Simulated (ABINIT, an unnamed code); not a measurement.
# GaCuSe2 (I-42d): changed settings of a GW run in ABINIT, part 2 of 2

A base run on GaCuSe2 (I-42d), then changed inputs.

ABINIT 10.8.3; PBE and many-body steps on it, plane waves. Known limits of the many-body steps: not at the basis limit; screening runs away on this mesh; d shell near the gap, gap tends to lie low; no spin-orbit coupling; coarse k mesh.

So far. Step 3 (Base): The gap on the mesh goes from 0.22 eV to 0.60 eV, a correction of +0.37 eV. Step 4 (Broadening of the poles): Against G0W0 in ABINIT (2×2×2 mesh, 203 bands, screening to 114.3 eV, Godby-Needs plasmon pole), the gap moves by +0.000 eV.

In doubt: a PseudoDojo file used here is known to give poor structures and forces, which bears on pressures, cells, forces and phonons.

## Step 5: A keyword of another program

Level of this step: G0W0 on PBE, plane waves, norm-conserving pseudopotentials (ABINIT).

run.abi

```
acell 3*1.0 Angstrom
rprim 
  -2.809550000000 2.809550000000 5.513000000000
  2.809550000000 -2.809550000000 5.513000000000
  2.809550000000 2.809550000000 -5.513000000000
ntypat 3
znucl 31 29 34
natom 8
typat 1 1 2 2 3 3 3 3
xred 
  0.500000000000 0.500000000000 0.000000000000
  0.250000000000 0.750000000000 0.500000000000
  0.000000000000 0.000000000000 0.000000000000
  0.750000000000 0.250000000000 0.500000000000
  0.375000000000 0.375620000000 0.500620000000
  0.624380000000 0.125000000000 0.999380000000
  0.875000000000 0.874380000000 0.499380000000
  0.125620000000 0.625000000000 0.000620000000
pp_dirpath "pseudos"
pseudos "Ga.upf, Cu.upf, Se.upf"
ecut 50
ngkpt 2 2 2
nshiftk 1
shiftk 0 0 0
kptopt 1
chksymbreak 0
istwfk *1
occopt 1
irdwfk 1
optdriver 4
nband 203
gwcalctyp 0
ecutsigx 50
symsigma 1
nkptgw 1
kptgw 
  0.0000000000 0.0000000000 0.0000000000
bdgw 
  86 90
ecuteps 4.2
irdscr 1
ppmodel 1
ecut_chi 100
indata_prefix "in"
outdata_prefix "out"
tmpdata_prefix "tmp"
gwmem 00
```

Run with:

```
OMP_NUM_THREADS=1 mpirun -n 16 abinit run.abi > log
```

The log of the run:

```text
.Version 10.8.3 of ABINIT. v10.8.2 released Aug 2026.

 Symmetries : space group I-4 2 d (#122); Bravais tI (body-center tetrag.)
================================================================================
 Values of the parameters that define the memory need of the present run
     intxc =       0    ionmov =       0      iscf =       7    lmnmax =       6
     lnmax =       6     mgfft =      90  mpssoang =       3    mqgrid =    3012
     natom =       8  nloc_mem =       1    nspden =       1   nspinor =       1
    nsppol =       1      nsym =       8    n1xccc =    2501    ntypat =       3
    occopt =       1   xclevel =       2
-    mband =         203        mffmem =           1         mkmem =           1
       mpw =       19844          nfft =      729000          nkpt =           4
================================================================================
  Rough estimation (10% accuracy) of disk space for files :
================================================================================

--------------------------------------------------------------------------------
------------- Echo of variables that govern the present computation ------------
--------------------------------------------------------------------------------
 -outvars: echo values of preprocessed input variables --------
            acell      1.8897261259E+00  1.8897261259E+00  1.8897261259E+00 Bohr

             bdgw          86      90
      chksymbreak           0
             ecut      5.00000000E+01 Hartree
          ecuteps      4.20000000E+00 Hartree
         ecutsigx      5.00000000E+01 Hartree
          ecutwfn      5.00000000E+01 Hartree
-          fftalg         312
            gwmem           0
           irdscr           1
           irdwfk           1

[...]
nsym           8
           ntypat           3
              occ      2.000000  2.000000  2.000000  2.000000  2.000000  2.000000
                       2.000000  2.000000  2.000000  2.000000  2.000000  2.000000
                       2.000000  2.000000  2.000000  2.000000  2.000000  2.000000
                       2.000000  2.000000  2.000000  2.000000  2.000000  2.000000
[...]
2.000000  2.000000  2.000000  2.000000  2.000000  2.000000
   [... 23 further rows ...]
                       0.000000  0.000000  0.000000  0.000000  0.000000  0.000000
                       0.000000  0.000000  0.000000  0.000000  0.000000
        optdriver           4
            rprim     -2.8095500000E+00  2.8095500000E+00  5.5130000000E+00
[...]
spgroup         122

             xred      5.0000000000E-01  5.0000000000E-01 -1.5424872905E-17
[...]
8.7500000000E-01  8.7438000000E-01  4.9938000000E-01
                       1.2562000000E-01  6.2500000000E-01  6.2000000000E-04
            znucl       31.00000   29.00000   34.00000

================================================================================

 chkinp: Checking input parameters for consistency.

--- !ERROR
message: |
    Found token: `ECUT_CHI` in the input file.
    This name is not one of the registered input variable names (see
    Action: check your input file. Perhaps you mistyped the input variable,
    or specified "img", although this was not permitted for this input variable.

--- !ERROR
message: |
    Found token: `ECUT_CHI` in the input file.
    This name is not one of the registered input variable names (see
    Action: check your input file. Perhaps you mistyped the input variable,
    or specified "img", although this was not permitted for this input variable.

--- from the log ---
Found token: `ECUT_CHI` in the input file.
    This name is not one of the registered input variable names (see
    Action: check your input file. Perhaps you mistyped the input variable,
    or specified "img", although this was not permitted for this input variable.
```

The run stopped with an error.

The program's words: Found token: `ECUT_CHI` in the input file. This name is not one of the registered input variable names (see Action: check your input file. Perhaps you mistyped the input variable, or specified "img", although this was not permitted for this input variable.

The fault put into this input: a keyword of another program.

## Step 6: The runs together

```
                    run   mesh  bands  screening cutoff (eV)  DFT gap (eV)  gap on the mesh (eV)  direct (eV)  ε∞ used
                   base  2×2×2    203                  114.3         0.224                 0.598        0.598   338.82
broadening of the poles  2×2×2    203                  114.3         0.224                 0.598        0.598   338.82
```

## Step 7: Outcome

| Item | Value |
| --- | --- |
| base | 0.598 eV |
| broadening of the poles | 0.598 eV |
| known limits | not at the basis limit; screening runs away on this mesh; d shell near the gap, gap tends to lie low; no spin-orbit coupling; coarse k mesh |

Broadening of the poles: no change against base (keys changed: zcut). Bands and cutoff are finite, so the gap is not at the basis limit. The miss can reach some tenths of an eV and take either sign; the mesh is an error of its own. In the G0W0 runs levels were corrected at 1 k point alone, so a gap called «on the mesh» is the least over those, and an edge elsewhere would be missed. The 2×2×2 mesh is coarse for this cell, which bears on the long-range parts of exchange and screening. On this mesh the RPA ε∞ passes 90, more than nearly any semiconductor shows; a coarse mesh does this where one point with a narrow direct gap carries much weight. The screening is then too strong, and the G0W0 gap should not be taken as the material's. A d shell, filled or nearly so, lies near the gap. One-shot GW converges very slowly in bands there, not always from below, and on a semilocal start the gap tends to come out low; starts rich in exact exchange can overshoot instead. The many-body steps are scalar-relativistic: spin-orbit coupling is not in them.

[Paths, hosts, dates, memory and timing lines, banners, echoed tables and standing remarks are left out of the program output.]

[Logs are printed without paths, hosts, clocks, repeated set-up lines and the standing remarks that a program may print on its own settings, such as how far it seeks lower states.]

[Runs of the session that timed out or met a known fault of the program may be left out.]

[Hosts, paths, dates, database ids (printed as entryN), source tags and the programs' standing remarks are cut or masked in the printed files.]

[G0W0 gaps are taken among the corrected bands and points alone; a level outside them can change the order at an edge.]

[Where the unnamed code stands beside ABINIT at settings called matched, ABINIT's density can come from a denser mesh and the files from another edition; pairs whose starting gaps differed by over 0.03 eV were left out, so agreement reads better than it is.]
